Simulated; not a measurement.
# Charge state −1 of V_O (site 1) in HfO2 (P2_1/c), part 2 of 2

How does the lattice of HfO2 (P2_1/c) respond to V_O (site 1) at charge −1, and which states lie at the filling edge? The model is a cell of 48 host atoms with 1 O taken out.

Plane-wave PAW DFT, r2SCAN; relaxation and single points of a defect supercell at fixed charge in a uniform background.

So far: The structure; Geometry, r2SCAN.

## 2. Geometry, r2SCAN (continued)

Level of this step: plane-wave PAW DFT, r2SCAN; relaxation of all atoms of a defect supercell at fixed charge in a uniform background; PAW set soft_1.

The steps of the relaxation:

| step | energy less that of the first step (eV) | largest force component (eV/Å) |
| --- | --- | --- |
| 1 | 0.0000 | 1.9455 |
| 2 | -0.9217 | 0.8307 |
| 3 | -1.2902 | 0.4951 |
| 4 | -1.2815 | 0.8362 |
| 5 | -1.4253 | 0.1271 |
| 6 | -1.4369 | 0.0889 |
| 7 | -1.4358 | 0.2061 |
| 8 | -1.4397 | 0.0369 |
| 9 | -1.4405 | 0.0185 |

Relaxation steps 4, 7 were tried and not accepted.

The atoms that moved most (Å, from the sites as typed, ahead of the random displacement, the mean shift of all atoms taken out):

| atom | dx | dy | dz | length |
| --- | --- | --- | --- | --- |
| Hf10 | -0.058 | 0.077 | 0.047 | 0.108 |
| Hf15 | 0.063 | -0.057 | 0.059 | 0.103 |
| O37 | 0.066 | -0.040 | -0.050 | 0.092 |
| Hf8 | -0.013 | 0.000 | -0.064 | 0.065 |
| O43 | -0.029 | -0.039 | 0.037 | 0.061 |
| O20 | 0.004 | 0.013 | -0.049 | 0.050 |
| O24 | -0.027 | 0.038 | 0.016 | 0.049 |
| O44 | -0.035 | 0.021 | 0.022 | 0.046 |

The largest force component ends at 0.0185 eV/Å, within the tolerance of 0.02 eV/Å. The energy fell by 1.44 eV, counted from the randomly displaced start.

The atoms nearest to the centre after the run:

| atom | distance (Å) |
| --- | --- |
| Hf15 | 2.046 |
| Hf10 | 2.059 |
| Hf8 | 2.201 |
| Hf3 | 2.214 |
| O43 | 2.532 |
| O20 | 2.600 |
| O24 | 2.611 |
| O17 | 2.632 |

## 3. Single point

The relaxed structure is kept and the sampling changed to a 2×2×2 shifted mesh. This run also reports how far each state near the gap is spread, and the spin density at the nuclei.

The sampling is now a 2×2×2 shifted mesh.

qm1_M1.point/input.yaml reads:

```yaml
crystal:
  checkpoint: "../qm1_M1.relax.run"
  host: checkpoint
total_charge: -1
basis:
  ecutwfc: 500
  xc_grid: 2
hamiltonian:
  xc: r2scan
  pseudopotentials: { kind: paw, paw: { folder: soft_1 } }
kpoints:
  mp_grid: { grid: [2, 2, 2], shift: [0.5, 0.5, 0.5] }
magnetization:
  spin_polarized: true
  initial_magnetization: 1
  spin_locking: { lock_magnetization: hard }
scf:
  occupations: { method: fermi_dirac, width: 0.01 }
  max_iter: 80
output:
  forces: true
  eigenvalues: true
  charged_corrections:
    epsilon: [[5.04, 0.0, 0.14], [0.0, 5.07, 0.0], [0.14, 0.0, 4.75]]
    static_epsilon: [[20.65, 0.0, 1.35], [0.0, 18.84, 0.0], [1.35, 0.0, 15.26]]
    defect_position: [0.618025, 0.46321, 0.602813]
  eigenstates: { localisation: true }
  populations: true
  efg: {}
checkpoint:
  read: "../qm1_M1.relax.run"
  write: "../qm1_M1.point.run"
  compress: false
  write_wavefunctions: false
  write_every: 100000
```

On the command line:

```
$ dft run input.yaml --threads 4 --pin off --max-ram 15073MiB --backend cpu --events-out ev --progress --plain --runs-dir out
```

Numbers of over 12 decimals in the logs are rounded to 6 here.

The log of the run:

```text
[...]
crystal.checkpoint: the structure is that of <dir>, a `relax` run, at its step 9: its result, under r2scan at a charge of -1 e; 47 atoms read, 0 with a starting moment; crystal.structure_sha256 for this input is
Hf: output.efg is read without spin–orbit coupling, which moves field gradients at and beside such atoms by some per cent and up to a factor of two; PAW files take it under magnetization.noncollinear and magnetization.spin_orbit
[...]
Crystal: 47 atoms, lattice volume = 553.827 Å³
Basis set: ecut = 500 eV, 14069 PW (Γ), exchange–correlation on 144×128×144 points (8 copies of the dense FFT grid, shifted against one another)
Bands: 363, of which v1, the nominal top of the filled ones, is band 302 counted from 1 (301 counted from 0)
Symmetry: 1 space group operations
[...]
k-points: 4 of 8 (time reversal used)
[...]
Stability of the state it starts from, as read at its close in the collinear treatment: not read, because the mixer in use, unlike msr1, does not test its closes by its own steps (another_mixer); its run was given moments
Starting moments: Σ|m| = 1 μB on 47 of 47 sites; this step starts from the density that it was given
[...]
SCF iter   9: F=-269445.014455 eV  HF=-269445.014455 eV  |F-HF|=5.82e-11  |Δ(HF+E_count)|=   3.91e-8  Δρ=1.28e-6 (↑1.28e-6 ↓1.24e-6)  dr2=2.73e-8  dr2_τ=3.36e-10  dr2_m=6.00e-10  M=1.000 μB ∫|m|=1.090 μB  ethr=1.66e-11  ⟨swp⟩=4.6  Hψ=10196  notcnv=0
SCF 1 converged in 9 iterations: F = -269445.014455 eV  dr2 = 2.73e-8
[...]
this state was not tested for a lower state beside it, because the mixer in use, unlike msr1, does not test its closes by its own steps (another_mixer; see scf.mixing.algorithm and scf.lower_state_search)
SCF converged after 9 iterations
Magnetization: 1.0000 μB (302.0000 up, 301.0000 down)
Absolute magnetization: 1.1017 μB (∫|ρ↑−ρ↓|, with the PAW one-centre terms)
[...]
Per-site moments (μB) at R_I (Å): [(0.00827108, 0.841531), (0.0034251, 0.838827), (0.023023, 0.847774), [... 44 left out ...]
Free energy (F): -269445.014455 eV
[...]
Internal energy: -269445.014455 eV  (E = F + TS)
E sigma→0 (E₀):  -269445.014455 eV
Fermi energy:    16.709323 (↑ 16.721122, ↓ 15.949018) eV
[...]
--- Forces (eV/Å), atoms counted from 1 ---
  atom   1  Hf    -0.00638193     0.00347569     0.02322593
  atom   2  Hf    -0.00126810     0.00282626     0.00106704
  atom   3  Hf     0.00511546    -0.03029563     0.02148933
  [... 4 atoms left out ...]
  atom   8  Hf     0.03360626     0.01811233     0.01373335
  [... 1 atom left out ...]
  atom  10  Hf     0.03574300     0.01030950     0.01091078
  [... 4 atoms left out ...]
  atom  15  Hf    -0.01417490     0.03458491    -0.02592927
  [... 1 atom left out ...]
  atom  17  O     -0.01487586    -0.00706492    -0.02420266
  [... 2 atoms left out ...]
  atom  20  O     -0.01998587     0.00411725    -0.03471321
  [... 1 atom left out ...]
  atom  22  O     -0.00614638    -0.04012603     0.00492192
  [... 1 atom left out ...]
  atom  24  O     -0.05709463    -0.03748563     0.02396609
  [... 11 atoms left out ...]
  atom  36  O      0.02337925     0.00133594     0.01081936
  [... 6 atoms left out ...]
  atom  43  O     -0.02377822     0.00027320    -0.00148423
  [... 4 atoms left out ...]
  max |Σ_I F_I| component: 1.32e-3 eV/Å
--- PAW observables at the nuclei: V_zz in 10²¹ V/m², potentials from the cell's mean, atoms counted from 1 ---
  [... 4 lines on atoms farther from the defect left out ...]
  atom   3  Hf V_zz =   +17.707195   η = 0.3376   by run symmetry: allowed
            electrostatic potential = -14185.052135 V   contact ρ = 8672081.138566 e/Å³   contact ρ_s (e/Å³): all electrons +1.801882, valence +1.697764
  [... 8 lines on atoms farther from the defect left out ...]
  atom   8  Hf V_zz =   -12.301936   η = 0.9336   by run symmetry: allowed
[...]
atom  10  Hf V_zz =   +14.209987   η = 0.3179   by run symmetry: allowed
[...]
atom  15  Hf V_zz =   +22.135779   η = 0.3456   by run symmetry: allowed
[...]
atom  17  O  V_zz =    +1.605306   η = 0.4943   by run symmetry: allowed
[...]
atom  20  O  V_zz =    +1.339732   η = 0.1579   by run symmetry: allowed
[...]
atom  22  O  V_zz =    -1.051226   η = 0.5431   by run symmetry: allowed
[...]
atom  24  O  V_zz =    +2.303825   η = 0.2242   by run symmetry: allowed
[...]
atom  36  O  V_zz =    -1.074505   η = 0.5234   by run symmetry: allowed
[...]
atom  43  O  V_zz =    +1.497254   η = 0.4745   by run symmetry: allowed
[...]
F Makov-Payne    = n/a  (the rows are of the electrons' constant alone; dft place-levels tells what screens the charge)
[...]
--- Band table (eV; the first three rows and the last of 8) ---
[...]
[... further k-points left out ...]
--- Löwdin populations: 47 sites ---
  site symbol       q [e]    m [muB]
     0     Hf     24.5275     0.0274
     1     Hf     24.5221     0.0096
     2     Hf     24.6766     0.0836
  [... 4 atoms left out ...]
     7     Hf     24.7671     0.1354
  [... 1 atom left out ...]
     9     Hf     24.8406     0.2773
  [... 4 atoms left out ...]
    14     Hf     24.7977     0.2690
  [... 1 atom left out ...]
    16      O      6.7063     0.0036
  [... 2 atoms left out ...]
    19      O      6.7241    -0.0019
  [... 1 atom left out ...]
    21      O      6.7231     0.0027
  [... 1 atom left out ...]
    23      O      6.6962     0.0150
  [... 11 atoms left out ...]
    35      O      6.6880     0.0029
  [... 6 atoms left out ...]
    42      O      6.6547     0.0000
  [... 4 atoms left out ...]
  spilling = 0.002881 (of n_electrons = 603.000000)
```

Wall time 3.8 min (4 threads of Arm Neoverse V2, shared host); peak memory 5.3 GiB; 14 min of CPU time.

Under r2SCAN at a 2×2×2 shifted mesh the largest force component on this structure is 0.06 eV/Å.

From eigenstates.tsv, first k-point; energies on the run's zero. The participation number counts the atoms that a state is spread over, of 47; bands count from 0.

| spin | band | energy (eV) | occupation | participation | largest share on | share |
| --- | --- | --- | --- | --- | --- | --- |
| down | 295 | 11.846 | 1.00 | 28.3 | O37 | 0.06 |
| down | 296 | 12.046 | 1.00 | 17.5 | O45 | 0.11 |
| down | 297 | 12.073 | 1.00 | 17.0 | O46 | 0.11 |
| down | 298 | 12.130 | 1.00 | 14.8 | O34 | 0.15 |
| down | 299 | 12.141 | 1.00 | 13.6 | O33 | 0.16 |
| down | 300 | 14.904 | 1.00 | 7.9 | Hf10 | 0.20 |
| down | 301 | 17.111 | 0.00 | 17.8 | Hf15 | 0.13 |
| down | 302 | 17.271 | 0.00 | 29.0 | Hf15 | 0.08 |
| down | 303 | 17.451 | 0.00 | 28.9 | Hf3 | 0.09 |
| down | 304 | 17.603 | 0.00 | 24.4 | Hf15 | 0.11 |
| down | 305 | 17.701 | 0.00 | 26.7 | Hf16 | 0.08 |
| up | 296 | 12.035 | 1.00 | 16.8 | O35 | 0.12 |
| up | 297 | 12.065 | 1.00 | 16.8 | O46 | 0.10 |
| up | 298 | 12.123 | 1.00 | 18.4 | O34 | 0.12 |
| up | 299 | 12.128 | 1.00 | 17.7 | O33 | 0.11 |
| up | 300 | 14.636 | 1.00 | 8.2 | Hf10 | 0.20 |
| up | 301 | 16.407 | 1.00 | 10.1 | Hf10 | 0.19 |
| up | 302 | 17.193 | 0.00 | 24.4 | Hf15 | 0.11 |
| up | 303 | 17.387 | 0.00 | 30.6 | Hf3 | 0.07 |
| up | 304 | 17.547 | 0.00 | 25.4 | Hf15 | 0.10 |
| up | 305 | 17.631 | 0.00 | 28.0 | Hf16 | 0.07 |
| up | 306 | 17.717 | 0.00 | 30.5 | Hf7 | 0.07 |

Under r2SCAN at the first k-point of a 2×2×2 shifted mesh, the highest filled state is spin up, spread over 10 of 47 atoms, and the lowest empty one, 0.70 eV above it, is spin down, spread over 18 of 47 atoms.

Valence electrons by atom (Löwdin), nearest atoms first, with the excess over far atoms of the same element, which can also hold differences between inequivalent host sites (the log counts sites from 0):

| atom | distance from the centre (Å) | electrons | excess |
| --- | --- | --- | --- |
| Hf15 | 2.05 | 24.798 | 0.276 |
| Hf10 | 2.06 | 24.841 | 0.319 |
| Hf8 | 2.20 | 24.767 | 0.245 |
| Hf3 | 2.21 | 24.677 | 0.155 |
| O43 | 2.53 | 6.655 | -0.058 |
| O20 | 2.60 | 6.724 | 0.011 |
| O24 | 2.61 | 6.696 | -0.017 |
| O17 | 2.63 | 6.706 | -0.007 |

The largest moments in the atoms' spheres: Hf10 0.08, Hf15 0.08, Hf8 0.03, Hf3 0.02, O24 0.02, O37 0.02 μB.

Contact couplings A = (2/3) μ0 ge μB gN μN ρs / (2S h), for each element's most abundant magnetic isotope:

| atom | isotope | distance from the centre (Å) | contact spin density (e/Å³) | A (MHz) |
| --- | --- | --- | --- | --- |
| Hf3 | 177Hf | 2.21 | 1.80 | 48.4 |
| Hf15 | 177Hf | 2.05 | -0.800 | -21.5 |
| Hf10 | 177Hf | 2.06 | -0.707 | -19.0 |
| Hf1 | 177Hf | 3.98 | 0.659 | 17.7 |
| Hf8 | 177Hf | 2.20 | -0.474 | -12.7 |
| Hf6 | 177Hf | 4.59 | 0.360 | 9.7 |
| Hf2 | 177Hf | 4.32 | 0.299 | 8.0 |
| O46 | 17O | 4.24 | 0.0861 | -7.7 |
| O24 | 17O | 2.61 | 0.0850 | -7.6 |
| O37 | 17O | 3.33 | 0.0797 | -7.2 |

From the caveats of place-levels on the r2SCAN run of this state at a 2×2×2 shifted mesh, each cut to its opening words:

- charge −1 (1 μB): its displacements don't fall off away from the defect: farther atoms stand 0.022 Å off the host's places
- charge −1 (1 μB): flagged: stability check not made

## 4. Summary of results

```
charge                                                                 : −1
total moment                                                           : 1.00 μB, locked in the input
energy gained in the first finished relaxation of this state as set up : 1.44 eV, from the randomly displaced start
largest displacement from the ideal sites                              : 0.11 Å
atoms nearest to the centre                                            : Hf 2.05, Hf 2.06, Hf 2.20, Hf 2.21, O 2.53, O 2.60, O 2.61, O 2.63 Å
correction by place-levels, image charge and alignment (r2SCAN)        : 0.28 eV
highest filled state at the first k-point                              : spin up, spread over 10 of 47 atoms
lowest empty state at the first k-point                                : 0.70 eV above it, spin down, spread over 18 of 47 atoms
largest contact hyperfine coupling                                     : 48 MHz (177Hf, Hf3)
```

**Reading.** At charge −1 the cell relaxes by 1.44 eV from its start (a figure that depends in part on that start) in its first finished relaxation; after the last one (r2SCAN) atoms stand up to 0.11 Å from the ideal sites; at the first k-point the highest filled state is spread over 10 of 47 atoms and the lowest empty one lies 0.70 eV above it. place-levels (r2SCAN) holds charge −1 at 1 μB, and puts (0/−1) at 4.46 eV above the valence top, with a gap of 4.60 eV. The energy fell by 1.441 eV from the randomly displaced start; against the sites as typed, Hf10 ends farthest off, by 0.11 Å, once the mean shift is taken out. Against a neutral run at the same places, place-levels reads the difference in charge as narrow (1.14 Å where it is widest against the cell, wide from 1.25 Å); the carrier so read can be that of either run. Limits: the images are only 8.5 Å apart; r2SCAN makes the gap too small and tends to spread out bound carriers; spin–orbit coupling, which can matter with heavy atoms, is left out.

[Logs are printed without paths, hosts, clocks, repeated set-up lines and the standing remarks that a program may print on its own settings, such as how far it seeks lower states.]

[Hosts, paths, dates, database ids (printed as entryN), source tags and the programs' standing remarks are cut or masked in the printed files.]

[A defect's name tells the site on which it was built; relaxed atoms can leave that site.]

[For some hosts the program warned that the k-mesh of the response run may be too coarse for force constants and the static dielectric constant; such warnings are not shown here.]
